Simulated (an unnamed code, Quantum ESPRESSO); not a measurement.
# InTe (Fm-3m): electron–phonon coupling with Quantum ESPRESSO, part 3 of 7

Each step names its level of theory.

So far, highest frequency, solved or plainly interpolated (cm⁻¹): step 4 (phonons and couplings with ph.x: Fermi–Dirac smearing of …) 119. The relaxed cell has a = 6.166 Å (conventional setting).

**5. Ground state with pw.x**

Level of this step: DFT PBEsol, scalar-relativistic, plane waves, GBRV ultrasoft pseudopotentials (Quantum ESPRESSO).

ph.x needs a tightly converged ground state on the same k mesh; the cell is that of the step before.

pw.in

```
 &control
    calculation='scf',
    prefix='x',
    outdir='./tmp',
    pseudo_dir='./pseudo',
    tprnfor=.true.,
    tstress=.true.,
 /
 &system
    ibrav=0,
    nat=2,
    ntyp=2,
    ecutwfc=35.0,
    ecutrho=280.0,
    occupations='smearing',
    smearing='fd',
    degauss=0.00734986,
    nbnd=19,
 /
 &electrons
    conv_thr=1.0d-11,
    mixing_beta=0.5,
 /
ATOMIC_SPECIES
 In    114.8180  In.upf
 Te    127.6000  Te.upf
CELL_PARAMETERS angstrom
     0.000000000    3.083070560    3.083070560
     3.083070560    0.000000000    3.083070560
     3.083070560    3.083070560    0.000000000
ATOMIC_POSITIONS crystal
 In     0.000000000   0.000000000   0.000000000
 Te     0.500000000   0.500000000   0.500000000
K_POINTS automatic
 6 6 6 0 0 0
```

Started as:

```console
$ OMP_NUM_THREADS=1 mpirun -n 4 pw.x -nk 4 -in pw.in > pw.x.log
```

What it wrote:

```text
[banner, memory and clock lines left out]
Program PWSCF v.7.5

     Message from routine setup:
     using ibrav=0 with symmetry is DISCOURAGED, use correct ibrav instead

     G-vector sticks info

     bravais-lattice index     =            0
     lattice parameter (alat)  =       8.2394  a.u.
     unit-cell volume          =     395.5278 (a.u.)^3
     number of atoms/cell      =            2
     number of atomic types    =            2
     number of electrons       =        19.00
     number of Kohn-Sham states=           19
     kinetic-energy cutoff     =      35.0000  Ry
     charge density cutoff     =     280.0000  Ry
     scf convergence threshold =      1.0E-11
     mixing beta               =       0.5000
     number of iterations used =            8  plain     mixing
     Exchange-correlation= SLA  PW   PSX  PSC
                           (   1   4  10   8   0   0   0)

     celldm(1)=   8.239433  celldm(2)=   0.000000  celldm(3)=   0.000000
     celldm(4)=   0.000000  celldm(5)=   0.000000  celldm(6)=   0.000000

     crystal axes: (cart. coord. in units of alat)
               a(1) = (   0.000000   0.707107   0.707107 )
               a(2) = (   0.707107   0.000000   0.707107 )
               a(3) = (   0.707107   0.707107   0.000000 )

     reciprocal axes: (cart. coord. in units 2 pi/alat)
               b(1) = ( -0.707107  0.707107  0.707107 )
               b(2) = (  0.707107 -0.707107  0.707107 )
               b(3) = (  0.707107  0.707107 -0.707107 )

     PseudoPot. # 1 for In read from file:
     ./pseudo/In.upf
     Pseudo is Ultrasoft + core correction, Zval = 13.0
     Using radial grid of  889 points,  6 beta functions with:
                l(1) =   0
                l(2) =   0
                l(3) =   1
                l(4) =   1
                l(5) =   2
                l(6) =   2
     Q(r) pseudized with  6 coefficients,  rinner =    1.400   1.400   1.400
                                                       1.400   1.400

     PseudoPot. # 2 for Te read from file:
     ./pseudo/Te.upf
     Pseudo is Ultrasoft + core correction, Zval =  6.0
     Using radial grid of  891 points,  5 beta functions with:
                l(1) =   0
                l(2) =   0
                l(3) =   1
                l(4) =   1
                l(5) =   2
     Q(r) pseudized with  6 coefficients,  rinner =    1.800   1.800   1.800
                                                       1.800   1.800

     atomic species   valence    mass     pseudopotential
     In               13.00   114.81800     In( 1.00)
     Te                6.00   127.60000     Te( 1.00)

     48 Sym. Ops., with inversion, found

   Cartesian axes

     site n.     atom                  positions (alat units)
         1        In     tau(   1) = (   0.0000000   0.0000000   0.0000000  )
         2        Te     tau(   2) = (   0.7071068   0.7071068   0.7071068  )

     number of k points=    16  Fermi-Dirac smearing, width (Ry)=  0.0073
                       cart. coord. in units 2pi/alat
        k(    1) = (   0.0000000   0.0000000   0.0000000), wk =   0.0092593
        k(    2) = (   0.1178511   0.1178511  -0.1178511), wk =   0.0740741
        k(    3) = (   0.2357023   0.2357023  -0.2357023), wk =   0.0740741
        k(    4) = (  -0.3535534  -0.3535534   0.3535534), wk =   0.0370370
        k(    5) = (   0.2357023   0.0000000  -0.0000000), wk =   0.0555556
        k(    6) = (   0.3535534   0.1178511  -0.1178511), wk =   0.2222222
        k(    7) = (  -0.2357023  -0.4714045   0.4714045), wk =   0.2222222
        k(    8) = (  -0.1178511  -0.3535534   0.3535534), wk =   0.2222222
        k(    9) = (   0.0000000  -0.2357023   0.2357023), wk =   0.1111111
        k(   10) = (   0.4714045   0.0000000  -0.0000000), wk =   0.0555556
        k(   11) = (  -0.1178511  -0.5892557   0.5892557), wk =   0.2222222
        k(   12) = (  -0.0000000  -0.4714045   0.4714045), wk =   0.1111111
        k(   13) = (  -0.7071068   0.0000000   0.0000000), wk =   0.0277778
        k(   14) = (  -0.2357023  -0.4714045   0.7071068), wk =   0.2222222
        k(   15) = (  -0.1178511  -0.3535534   0.5892557), wk =   0.2222222
        k(   16) = (  -0.7071068   0.2357023   0.0000000), wk =   0.1111111

     Dense  grid:    30923 G-vectors     FFT dimensions: (  45,  45,  45)

     Smooth grid:    11017 G-vectors     FFT dimensions: (  32,  32,  32)

     Initial potential from superposition of free atoms

     starting charge      17.4998, renormalised to      19.0000
     Starting wfcs are   13 randomized atomic wfcs +    6 random wfcs

     Self-consistent Calculation

     iteration #  1     ecut=    35.00 Ry     beta= 0.50
     Davidson diagonalization with overlap
     ethr =  1.00E-02,  avg # of iterations =  6.8

     total energy              =    -158.96139376 Ry
     estimated scf accuracy    <       2.00752490 Ry

     iteration #  2     ecut=    35.00 Ry     beta= 0.50
     Davidson diagonalization with overlap
     ethr =  1.00E-02,  avg # of iterations =  2.0

     total energy              =    -159.62571018 Ry
     estimated scf accuracy    <       0.17825618 Ry

     iteration #  3     ecut=    35.00 Ry     beta= 0.50
     Davidson diagonalization with overlap
     ethr =  9.38E-04,  avg # of iterations =  2.0

     total energy              =    -159.65865729 Ry
     estimated scf accuracy    <       0.00350435 Ry

     iteration #  4     ecut=    35.00 Ry     beta= 0.50
     Davidson diagonalization with overlap
     ethr =  1.84E-05,  avg # of iterations =  6.9

     total energy              =    -159.65916564 Ry
     estimated scf accuracy    <       0.00036845 Ry

     iteration #  5     ecut=    35.00 Ry     beta= 0.50
     Davidson diagonalization with overlap
     ethr =  1.94E-06,  avg # of iterations =  6.3

     total energy              =    -159.65920626 Ry
     estimated scf accuracy    <       0.00001148 Ry

     iteration #  6     ecut=    35.00 Ry     beta= 0.50
     Davidson diagonalization with overlap
     ethr =  6.04E-08,  avg # of iterations =  3.9

     total energy              =    -159.65921076 Ry
     estimated scf accuracy    <       0.00000175 Ry

     iteration #  7     ecut=    35.00 Ry     beta= 0.50
     Davidson diagonalization with overlap
     ethr =  9.20E-09,  avg # of iterations =  2.1

     total energy              =    -159.65921117 Ry
     estimated scf accuracy    <       0.00000001 Ry

     iteration #  8     ecut=    35.00 Ry     beta= 0.50
     Davidson diagonalization with overlap
     ethr =  6.83E-11,  avg # of iterations =  4.0

     total energy              =    -159.65921119 Ry
     estimated scf accuracy    <          6.2E-09 Ry

     iteration #  9     ecut=    35.00 Ry     beta= 0.50
     Davidson diagonalization with overlap
     ethr =  3.27E-11,  avg # of iterations =  2.0

     total energy              =    -159.65921119 Ry
     estimated scf accuracy    <          2.6E-11 Ry

     iteration # 10     ecut=    35.00 Ry     beta= 0.50
     Davidson diagonalization with overlap
     ethr =  1.38E-13,  avg # of iterations =  4.2

     total energy              =    -159.65921119 Ry
     estimated scf accuracy    <          1.5E-11 Ry

     iteration # 11     ecut=    35.00 Ry     beta= 0.50
     Davidson diagonalization with overlap
     ethr =  1.00E-13,  avg # of iterations =  2.0

     End of self-consistent calculation

          k = 0.0000 0.0000 0.0000 (  1411 PWs)   bands (ev):

    -6.4995  -6.4995  -6.4732  -6.4732  -6.4732  -4.5115   5.8330   6.5019
     6.5019   6.5019  13.5693  13.5693  13.5693  13.6072  13.6072  13.6072
    15.4564  16.1680  16.1680

          k = 0.1179 0.1179-0.1179 (  1387 PWs)   bands (ev):

    -6.5060  -6.5060  -6.4732  -6.4668  -6.4668  -4.2863   3.9144   6.5385
     6.5385   8.0792  11.9887  12.1105  12.1105  13.8718  14.2863  14.2863
    17.4818  18.1303  18.1303

          k = 0.2357 0.2357-0.2357 (  1399 PWs)   bands (ev):

    -6.5209  -6.5209  -6.4739  -6.4520  -6.4520  -3.7239   1.9910   6.6634
     6.6634   8.9712  10.6023  10.6023  10.7388  14.9642  15.9092  15.9092
    20.5222  21.3642  21.3644

          k =-0.3536-0.3536 0.3536 (  1380 PWs)   bands (ev):

    -6.5287  -6.5287  -6.4745  -6.4443  -6.4443  -3.3433   1.1284   6.7635
     6.7635   9.1469  10.0020  10.0020  10.2729  16.8861  17.8127  17.8127
    18.4830  19.3259  19.3259

          k = 0.2357 0.0000-0.0000 (  1383 PWs)   bands (ev):

    -6.5287  -6.4949  -6.4779  -6.4632  -6.4632  -4.1971   4.0402   6.0094
     6.0094   8.5627  10.7424  12.3088  13.2854  13.2854  15.5956  15.5956
    16.5209  17.6033  17.6135

          k = 0.3536 0.1179-0.1179 (  1384 PWs)   bands (ev):

    -6.5608  -6.5010  -6.4778  -6.4546  -6.4495  -3.7130   2.6635   5.8022
     5.8980   7.8991  11.0609  12.1929  12.4749  13.3867  16.6025  16.8819
    18.9165  19.3613  20.6227

          k =-0.2357-0.4714 0.4714 (  1384 PWs)   bands (ev):

    -6.5702  -6.5161  -6.4714  -6.4511  -6.4416  -3.2050   1.5044   5.3962
     6.0570   7.9168  10.8082  11.2363  12.7818  14.5436  17.7961  18.0056
    18.8043  19.6813  22.5767

          k =-0.1179-0.3536 0.3536 (  1381 PWs)   bands (ev):

    -6.5504  -6.5237  -6.4684  -6.4522  -6.4487  -3.3512   1.7309   5.0277
     6.6341   8.7366  10.3642  10.4954  12.9132  15.4033  15.7349  17.5887
    19.2669  19.9434  22.5988

          k = 0.0000-0.2357 0.2357 (  1372 PWs)   bands (ev):

[...]
17.4026  19.6638  20.7656

          k = 0.4714 0.0000-0.0000 (  1379 PWs)   bands (ev):

[...]
18.7939  18.8883  21.3155

          k =-0.1179-0.5893 0.5893 (  1378 PWs)   bands (ev):

[...]
19.6944  20.1289  21.6845

          k =-0.0000-0.4714 0.4714 (  1382 PWs)   bands (ev):

[...]
19.7107  22.5589  22.7597

          k =-0.7071 0.0000 0.0000 (  1362 PWs)   bands (ev):

    -6.6929  -6.4922  -6.4811  -6.4299  -6.4299  -2.7214   2.8567   4.0531
     4.8568   4.8568  10.7802  15.0928  15.0928  16.1283  18.6755  20.1855
    20.1855  20.7207  20.8316

          k =-0.2357-0.4714 0.7071 (  1380 PWs)   bands (ev):

    -6.6001  -6.5053  -6.4750  -6.4494  -6.4419  -3.2100   2.2260   4.5601
     5.3549   7.8327  11.0041  12.3280  13.0912  14.8582  17.6959  17.7977
    18.6501  19.7996  22.6779

          k =-0.1179-0.3536 0.5893 (  1400 PWs)   bands (ev):

    -6.6146  -6.5110  -6.4639  -6.4592  -6.4356  -2.9026   1.9424   4.2128
     4.7095   8.4074  10.3281  13.1881  13.6215  15.4810  15.5674  19.1230
    19.4139  21.2556  22.1896

          k =-0.7071 0.2357 0.0000 (  1396 PWs)   bands (ev):

    -6.6564  -6.4980  -6.4778  -6.4467  -6.4298  -2.7337   2.8039   3.2409
     4.1973   7.3499  11.9464  12.0811  14.6919  15.6559  17.3363  19.8622
    20.2546  20.9265  21.4530

     the Fermi energy is     7.9544 ev

!    total energy              =    -159.65921119 Ry
     estimated scf accuracy    <          1.6E-12 Ry
     smearing contrib. (-TS)   =      -0.00347301 Ry
     internal energy E=F+TS    =    -159.65573818 Ry

     The total energy is F=E-TS. E is the sum of the following terms:
     one-electron contribution =     -51.54663083 Ry
     hartree contribution      =      38.89518399 Ry
     xc contribution           =     -51.75328131 Ry
     ewald contribution        =     -95.25101004 Ry

     convergence has been achieved in  11 iterations

     Forces acting on atoms (cartesian axes, Ry/au):

     atom    1 type  1   force =    -0.00000000   -0.00000000    0.00000000
     atom    2 type  2   force =     0.00000000    0.00000000    0.00000000

     Total force =     0.000000     Total SCF correction =     0.000000

     Computing stress (Cartesian axis) and pressure

          total   stress  (Ry/bohr**3)                   (kbar)     P=       -2.09
  -0.00001419  -0.00000000  -0.00000000           -2.09       -0.00       -0.00
  -0.00000000  -0.00001419  -0.00000000           -0.00       -2.09       -0.00
  -0.00000000  -0.00000000  -0.00001419           -0.00       -0.00       -2.09

     XML data file, charge density, pseudopotentials, collected wavefunctions
```

This step gave:

* pressure: -0.209 GPa

With these potentials, mesh and smearing the cell is at -0.21 GPa.

[end of part 3 of 7]

[Logs are printed without paths, hosts, clocks, repeated set-up lines and the standing remarks that a program may print on its own settings, such as how far it seeks lower states.]

[Hosts, paths, dates, database ids (printed as entryN), source tags and the programs' standing remarks are cut or masked in the printed files.]
